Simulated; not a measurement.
# Monolayer ZrBrN: surface electronic structure, part 2 of 2

Aim: the bands that angle-resolved photoemission would see on monolayer ZrBrN, and the vacuum level.

DFT, PBEsol, plane-wave PAW, default files, scalar-relativistic.

So far, gap on the k-mesh (eV): step 3 (relaxation) 1.79.

### Step 4. Bands by layer (continued)

Broadened DOS, unweighted empty DOS against E, zero at the valence-band maximum; read off at these points:

E (eV), broadened DOS, unweighted empty DOS (states/eV/cell) and a bar:
```
    -0.93       0.00 
    -0.73       0.00 
    -0.53       0.00 
    -0.33       0.00 
    -0.23       0.00 
    -0.03       0.00 
     0.17       0.00 
     0.37       0.00 
     0.57       0.00 
     0.77       0.00 
     0.97       0.00 
     1.07       0.00 
     1.27       0.01 
     1.47       0.03 
     1.67       0.07 
     1.87       0.11 #
     2.07       0.20 #
     2.27       0.40 ##
     2.47       0.84 ####
     2.57       1.27 ######
     2.77       2.84 #############
     2.97       4.82 ######################
     3.17       6.08 ###########################
     3.37       6.61 ##############################
     3.47       6.66 ##############################
     3.57       6.54 #############################
     3.77       5.78 ##########################
     3.87       5.29 ########################
     4.07       4.53 ####################
     4.27       4.21 ###################
     4.47       4.13 ###################
```

The spectra weight each projected shell by its atomic cross section (Dirac–Hartree–Slater) and angular factor, for linear light with the analyser at 54.7° from the polarisation. Broadening, on top of any smearing of the DOS itself: a Gaussian of 0.3 eV and a Lorentzian of 0.1 eV plus 0.08 times the binding energy (full widths), Fermi edge at 300 K. Each atom is damped by exp[−depth/(λ cos θ)], θ = 75° from the normal, λ from the universal curve. Curves are cut 10 eV under the photon energy, above any shell that the free atom's threshold puts out of reach, or at the lower edge of the window: 28.6 eV at 100 eV, 28.6 eV at 600 eV, 28.6 eV at 1486.7 eV and 28.6 eV at 5414.7 eV. A star in tables and legends marks shells that hold the states left over by the projection (0.4 % of the filled ones), a stand-in for orbitals that the files don't project on. Dipole terms alone, which is rough above 3 keV; no background, satellites or final-state effects.

Share of each shell in the spectrum's area (%), by photon energy:

| shell | 100 eV | 600 eV | 1486.7 eV | 5414.7 eV |
| --- | --- | --- | --- | --- |
| Br 4s | 19.9 | 10.6 | 11.8 | 19.3 |
| Br 4p | 25.5 | 25.6 | 23.6 | 18.9 |
| Zr 4p | 14.3 | 43.6 | 53.3 | 56.6 |
| Zr 4d | 3.2 | 11.7 | 6.5 | 1.9 |
| N 2s | 12.2 | 6.1 | 3.8 | 2.2 |
| N 2p | 24.5 | 1.9 | 0.5 | 0.1 |

Cross sections used, in Mb an electron:

| shell | 100 eV | 600 eV | 1486.7 eV | 5414.7 eV |
| --- | --- | --- | --- | --- |
| Br 4s | 0.072 | 0.0060 | 0.0013 | 9.5e-5 |
| Br 4p | 0.032 | 0.0050 | 8.7e-4 | 3.2e-5 |
| Zr 4p | 0.067 | 0.012 | 0.0024 | 1.1e-4 |
| Zr 4d | 0.029 | 0.0064 | 5.6e-4 | 6.9e-6 |
| N 2s | 0.23 | 0.0060 | 5.8e-4 | 1.4e-5 |
| N 2p | 0.17 | 6.8e-4 | 2.8e-5 | 1.8e-7 |

Regions along c: top from 11.8 to 17.6 Å, middle from 10.0 to 11.1 Å.

States with weight above 0.08 nearest the zero at X of the zone, within the window kept, -4.7 to 5.5 eV (levels that the program groups as degenerate share a row):

| E (eV) | weight, total | weight, top | weight, middle |
| --- | --- | --- | --- |
| -3.88 | 2.00 | 0.77 | 0.28 |
| -3.00 | 2.00 | 0.13 | 1.23 |
| -3.00 | 2.00 | 0.48 | 0.56 |
| -2.50 | 2.00 | 0.72 | 0.34 |
| -1.06 | 2.00 | 0.11 | 1.17 |
| -0.98 | 2.00 | 0.94 | 0.09 |
| 3.50 | 2.00 | 0.32 | 0.56 |
| 3.75 | 2.00 | 0.28 | 0.44 |
| 4.59 | 2.00 | 0.44 | 0.69 |

States with weight above 0.08 nearest the zero at Γ of the zone, within the window kept, -4.7 to 5.5 eV (levels that the program groups as degenerate share a row):

| E (eV) | weight, total | weight, top | weight, middle |
| --- | --- | --- | --- |
| -2.28 | 1.00 | 0.24 | 0.40 |
| -2.06 | 1.00 | 0.34 | 0.18 |
| -1.96 | 1.00 | 0.39 | 0.13 |
| -1.59 | 1.00 | 0.46 | 0.06 |
| -1.43 | 1.00 | 0.48 | 0.01 |
| -1.04 | 1.00 | 0.44 | 0.08 |
| -0.50 | 1.00 | 0.29 | 0.32 |
| 0.00 | 1.00 | 0.06 | 0.69 |
| 1.79 | 1.00 | 0.07 | 0.31 |
| 3.23 | 1.00 | 0.24 | 0.25 |

States with weight above 0.08 nearest the zero at Y of the zone, within the window kept, -4.7 to 5.5 eV (levels that the program groups as degenerate share a row):

| E (eV) | weight, total | weight, top | weight, middle |
| --- | --- | --- | --- |
| -3.75 | 2.00 | 0.48 | 0.39 |
| -3.48 | 2.00 | 0.05 | 1.29 |
| -3.41 | 2.00 | 0.19 | 1.18 |
| -2.67 | 2.00 | 0.95 | 0.03 |
| -1.58 | 2.00 | 0.66 | 0.36 |
| -0.97 | 2.00 | 0.87 | 0.15 |
| 2.85 | 2.00 | 0.46 | 0.52 |
| 3.92 | 2.00 | 0.45 | 0.60 |
| 4.19 | 2.00 | 0.28 | 0.46 |

States with weight above 0.08 nearest the zero at S of the zone, within the window kept, -4.7 to 5.5 eV (levels that the program groups as degenerate share a row):

| E (eV) | weight, total | weight, top | weight, middle |
| --- | --- | --- | --- |
| -4.72 | 2.00 | 0.20 | 1.06 |
| -3.40 | 2.00 | 0.78 | 0.27 |
| -2.52 | 2.00 | 0.89 | 0.09 |
| -2.43 | 2.00 | 0.39 | 0.76 |
| -1.69 | 2.00 | 0.71 | 0.42 |
| -1.57 | 2.00 | 0.21 | 0.75 |
| 3.15 | 2.00 | 0.50 | 0.65 |
| 3.26 | 2.00 | 0.26 | 0.68 |
| 4.97 | 2.00 | 0.35 | 0.45 |

The largest force component on a free atom is 0.073 eV/Å. The relaxation held a dispersion term that this run leaves out, so the two needn't agree; the term doesn't enter the levels.

### Step 5. Maps in the surface zone

Analysers record intensity over the zone at fixed energy, so the same weights are taken on a square grid of wave vectors.

The input, input.yaml:

```yaml
crystal:
  lattice:
    - [3.5645068241, 0.0, 0.0]
    - [0.0, 4.0764933241, 0.0]
    - [0.0, 0.0, 21.0907]
  atoms:
    - { symbol: Br, position: [0.5, 0.5, 0.6400741031] }
    - { symbol: Zr, position: [0.0, 0.5, 0.5417856184] }
    - { symbol: "N", position: [0.0, 0.0, 0.5135060116] }
    - { symbol: "N", position: [0.5, 0.5, 0.4864939884] }
    - { symbol: Zr, position: [0.5, 0.0, 0.4582143816] }
    - { symbol: Br, position: [0.0, 0.0, 0.3599258969] }
kpoints:
  mp_grid: { grid: [8, 6, 1] }
scf:
  occupations: { method: fermi_dirac, width: 0.02 }
  n_extra_bands: 8
hamiltonian:
  xc: pbesol
  pseudopotentials: { kind: paw }
output:
  forces: true
  write_potential: true
  volumetric_format: []
  eigenstates:
    kpoints:
      - [0.3827679, 0.2941121, 0.0]
      - [0.4599219, 0.2941121, 0.0]
      - [-0.462924, 0.2941121, 0.0]
      - [-0.38577, 0.2941121, 0.0]
      - [-0.308616, 0.2941121, 0.0]
      - [-0.231462, 0.2941121, 0.0]
      # [... 73 more points ...]
      - [-0.077154, 0.0, 0.0]
      - [0.0, 0.0, 0.0]
    e_range: [-3.0, 1.5]
    unfold:
      supercell_matrix: [[1, 0, 0], [0, 1, 0], [0, 0, 1]]
      layers:
        axis: 3
        edges: [0.16595, 0.441211, 0.473184, 0.526816, 0.558789, 0.83405]
```

The run is started by

```console
$ dft run input.yaml --threads 2 --pin off --max-ram 4096MiB --backend cpu --events-out ev --progress --plain --runs-dir out
```

Wall time 30 s (2 threads of Arm Neoverse V1, shared host); peak memory 0.75 GiB; 59 s of CPU time.

A(k, E = -0.30 eV), top over kx and ky. Zero: valence-band maximum; centre [0, 0, 0]; axes [1, 0, 0], [0, 1, 0].

Ten even steps from '0' (0.013 eV⁻¹) to '9' (0.216 eV⁻¹):
```
10010001210001001
00000001210000000
00000001210000000
00000001210000000
00000001210000000
11111001210011111
21122125752122112
11111138683111111
22222239993222222
11111138683111111
21122125752122112
11111001210011111
00000001210000000
00000001210000000
00000001210000000
00000001210000000
10010001210001001
```
Columns: kx (Å⁻¹) from -1.09 to 1.09; rows upwards: ky (Å⁻¹) from -1.09 to 1.09.

A(k, E = -0.80 eV), top over kx and ky. Zero: valence-band maximum; centre [0, 0, 0]; axes [1, 0, 0], [0, 1, 0].

Ten even steps from '0' (0.03 eV⁻¹) to '9' (1.41 eV⁻¹):
```
02201101710110220
00000001410000000
00000000400000000
00000000400000000
10010001510001001
01100113931100110
02200001810000220
33333108280133333
64466913231966446
33333108280133333
02200001810000220
01100113931100110
10010001510001001
00000000400000000
00000000400000000
00000001410000000
02201101710110220
```
Columns: kx (Å⁻¹) from -1.09 to 1.09; rows upwards: ky (Å⁻¹) from -1.09 to 1.09.

Levels are drawn here with a half width of 0.08 eV, so heights of A(k,E) don't compare between steps with other widths.

In the map at -0.30 eV the intensity peaks 0.00 Å⁻¹ from the map's centre (the map runs past the first zone), and 11 % of the points pass 30 % of that peak; the grid step of 0.14 Å⁻¹ is coarse against sharp contours.

### Step 6. Summary of results

| Quantity | Value |
| --- | --- |
| ionisation potential | 6.35 eV |
| electron affinity (Kohn–Sham) | 4.56 eV |

The valence top of monolayer ZrBrN lies 6.35 eV below the vacuum and the lowest empty level 4.56 eV. The gap on the path is direct at Γ. The scalar-relativistic gap is 0.25 eV wider than in the crystal as given, the usual direction, since the bands that disperse along the stacking narrow in few sheets; relaxation of the sheet may add to it. At 1486.7 eV the valence spectrum has its highest listed peaks within 13 eV at 1.6 eV (Br 4p), 2.6 eV (Br 4p) and 3.3 eV (Br 4p), and the deeper Zr 4p line at 26.3 eV is higher still (without the spin–orbit splitting that a measurement shows). The shell named is the one with most of the intensity, cross sections included, not always the one with most states there. The affinity uses the Kohn–Sham gap, which is too small, so the true affinity is lower and the true ionisation potential usually higher.

[Logs are printed without paths, hosts, clocks, repeated set-up lines and the standing remarks that a program may print on its own settings, such as how far it seeks lower states.]

[Hosts, paths, dates, database ids (printed as entryN), source tags and the programs' standing remarks are cut or masked in the printed files.]

[Maps of the electrostatic potential energy from the program leave out the sawtooth potential of an applied field or a dipole correction, so their vacuum need not be flat; work functions include it.]
